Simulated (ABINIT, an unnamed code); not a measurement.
# A GW run on CsNbN2 (Fd-3m) in ABINIT, with inputs changed, part 2 of 2

What do changed inputs do to GW on CsNbN2 (Fd-3m)?

ABINIT 10.8.3; PBEsol and many-body steps on it, plane waves. Known limits of the many-body steps: not at the basis limit; no spin-orbit coupling; coarse k mesh.

So far. Step 3 (Base): The gap on the mesh goes from 1.59 eV to 2.42 eV, a correction of +0.83 eV. Step 4 (No symmetry in the self-energy): Against G0W0 in ABINIT (2×2×2 mesh, 225 bands, screening to 141.5 eV, Godby-Needs plasmon pole), the gap moves by +0.000 eV.

## Step 5: Screening cutoff above the file's

Level of this step: G0W0 on PBEsol, plane waves, norm-conserving pseudopotentials (ABINIT).

The input, run.abi:

```
acell 3*1.0 Angstrom
rprim 
  -0.000000000000 4.481159291200 4.481159291200
  4.481159291200 -0.000000000000 4.481159291200
  4.481159291200 4.481159291200 -0.000000000000
ntypat 3
znucl 55 41 7
natom 8
typat 1 1 2 2 3 3 3 3
xred 
  0.250000000000 0.250000000000 0.250000000000
  0.000000000000 0.000000000000 -0.000000000000
  0.750000000000 0.750000000000 0.750000000000
  0.500000000000 0.500000000000 0.500000000000
  0.625000000000 0.625000000000 0.625000000000
  0.125000000000 0.625000000000 0.625000000000
  0.625000000000 0.125000000000 0.625000000000
  0.625000000000 0.625000000000 0.125000000000
pp_dirpath "pseudos"
pseudos "Cs.upf, Nb.upf, N.upf"
ecut 37
ngkpt 2 2 2
nshiftk 1
shiftk 0 0 0
kptopt 1
chksymbreak 0
istwfk *1
occopt 1
irdwfk 1
optdriver 4
nband 225
gwcalctyp 0
ecutsigx 37
symsigma 1
nkptgw 2
kptgw 
  0.5000000000 0.0000000000 0.0000000000
  0.0000000000 0.0000000000 0.0000000000
bdgw 
  30 34
  30 34
ecuteps 20.8
irdscr 1
ppmodel 1
indata_prefix "in"
outdata_prefix "out"
tmpdata_prefix "tmp"
```

Launch:

```console
OMP_NUM_THREADS=1 mpirun -n 4 abinit run.abi > log
```

Output:

```text
.Version 10.8.3 of ABINIT. v10.8.2 released Aug 2026.

 Symmetries : space group Fd -3 m (#227); Bravais cF (face-center cubic)
[... echo of the input left out ...]
== DATASET  1 ==================================================================
-   mpi_nproc: 4, omp_nthreads: 1 (-1 if OMP is not activated)

--- !DatasetInfo
iteration_state: {dtset: 1, }
dimensions: {natom: 8, nkpt: 3, mband: 225, nsppol: 1, nspinor: 1, nspden: 1, mpw: 13107, }
cutoff_energies: {ecut:  37.0, pawecutdg:  -1.0, }
electrons: {nelect:   6.40000000E+01, charge:   0.00000000E+00, occopt:   1.00000000E+00, tsmear:   1.00000000E-02, }

 SIGMA: Calculation of the GW corrections

 Based on a program developped by R.W. Godby, V. Olevano, G. Onida, and L. Reining.
 Incorporated in ABINIT by V. Olevano, G.-M. Rignanese, and M. Torrent.
.Using double precision arithmetic ; gwpc =  8

[... cell and pseudopotentials left out ...]
--------------------------------------------------------------------------------

 ==== K-mesh for the wavefunctions ====
 Number of points in the irreducible wedge :     3
[... list of points left out ...]
 Together with 48 symmetry operations and time-reversal symmetry
 yields     8 points in the full Brillouin Zone.

 ==== Q-mesh for screening function ====
 Number of points in the irreducible wedge :     3
[... list of points left out ...]
 Together with 48 symmetry operations and time-reversal symmetry
 yields     8 points in the full Brillouin Zone.

 vcoul_init : cutoff-mode = AUXILIARY_FUNCTION
 q-points for optical limit:   1
     1)      0.000010    0.000020    0.000030
 setmesh: FFT mesh size selected  =    72x   72x   72
          total number of points  =       373248

 Number of electrons calculated from density =   64.0000; Expected =   64.0000
[...]
number of omega for Sigma on real axis              0
 max omega for Sigma on real axis  [eV]           0.00
 zcut for avoiding poles [eV]                     0.10

 EPSILON^-1 parameters (SCR file):
 dimension of the eps^-1 matrix on file            701
 dimension of the eps^-1 matrix used               701
 number of plane-waves for wavefunctions         13107
 number of bands                                   225
 number of q-points in IBZ                           3
 number of frequencies                               2
 number of real frequencies                          1
 number of imag frequencies                          1

 matrix elements of self-energy operator (all in [eV])

 Perturbative Calculation

--- !SelfEnergy_ee
iteration_state: {dtset: 1, }
kpoint     : [   0.500,    0.000,    0.000, ]
spin       : 1
KS_gap     :    2.084
QP_gap     :    2.828
Delta_QP_KS:    0.744
data: !SigmaeeData |
     Band     E0 <VxcDFT>   SigX SigC(E0)      Z dSigC/dE  Sig(E)    E-E0       E
       30   4.094 -14.960 -17.906   3.228   0.760  -0.316 -14.746   0.214   4.308
       31   4.094 -14.960 -17.906   3.228   0.760  -0.316 -14.746   0.214   4.308
       32   4.981 -16.049 -18.663   3.126   0.752  -0.330 -15.664   0.384   5.366
[...]
--- !SelfEnergy_ee
iteration_state: {dtset: 1, }
kpoint     : [   0.000,    0.000,    0.000, ]
spin       : 1
KS_gap     :    1.602
QP_gap     :    2.431
Delta_QP_KS:    0.829
data: !SigmaeeData |
     Band     E0 <VxcDFT>   SigX SigC(E0)      Z dSigC/dE  Sig(E)    E-E0       E
[...]
33   6.570 -15.604 -10.197  -3.873   0.789  -0.267 -14.393   1.210   7.781
       34   6.570 -15.604 -10.197  -3.873   0.789  -0.267 -14.393   1.210   7.781

== END DATASET(S) ==============================================================
================================================================================

 -outvars: echo values of variables after computation  --------
           etotal      0.0000000000E+00
            nband         225
             nkpt           3
          spgroup         227
 [... the other variables as echoed above ...]

 Calculation completed.
```

The run ended normally, though the input holds a fault or crude settings.

The fault put into this input: screening cutoff above the file's. It printed a gap of 2.42 eV, the value of the sound run: the program fell back on what its files hold, so an unchanged gap is no proof of convergence.

## Step 6: The runs together

```
                           run   mesh  bands  screening cutoff (eV)  DFT gap (eV)  gap on the mesh (eV)  direct (eV)  ε∞ used
                          base  2×2×2    225                  141.5         1.589                 2.415        2.432    13.51
no symmetry in the self-energy  2×2×2    225                  141.5         1.589                 2.415        2.432    13.51
```

## Step 7: Summary of results

| Quantity | Value |
| --- | --- |
| base | 2.415 eV |
| no symmetry in the self-energy | 2.415 eV |
| known limits | not at the basis limit; no spin-orbit coupling; coarse k mesh |

In words: No symmetry in the self-energy: no change against base (keys changed: symsigma). Bands and cutoff are finite, so the gap is not at the basis limit. The miss can reach some tenths of an eV and take either sign; the mesh is an error of its own. In the G0W0 runs levels were corrected at 2 k points alone, so a gap called «on the mesh» is the least over those, and an edge elsewhere would be missed. The 2×2×2 mesh is coarse for this cell, which bears on the long-range parts of exchange and screening. The many-body steps are scalar-relativistic: spin-orbit coupling is not in them.

[Paths, hosts, dates, memory and timing lines, banners, echoed tables and standing remarks are left out of the program output.]

[Logs are printed without paths, hosts, clocks, repeated set-up lines and the standing remarks that a program may print on its own settings, such as how far it seeks lower states.]

[Runs of the session that timed out or met a known fault of the program may be left out.]

[Hosts, paths, dates, database ids (printed as entryN), source tags and the programs' standing remarks are cut or masked in the printed files.]

[G0W0 gaps are taken among the corrected bands and points alone; a level outside them can change the order at an edge.]

[Where the unnamed code stands beside ABINIT at settings called matched, ABINIT's density can come from a denser mesh and the files from another edition; pairs whose starting gaps differed by over 0.03 eV were left out, so agreement reads better than it is.]
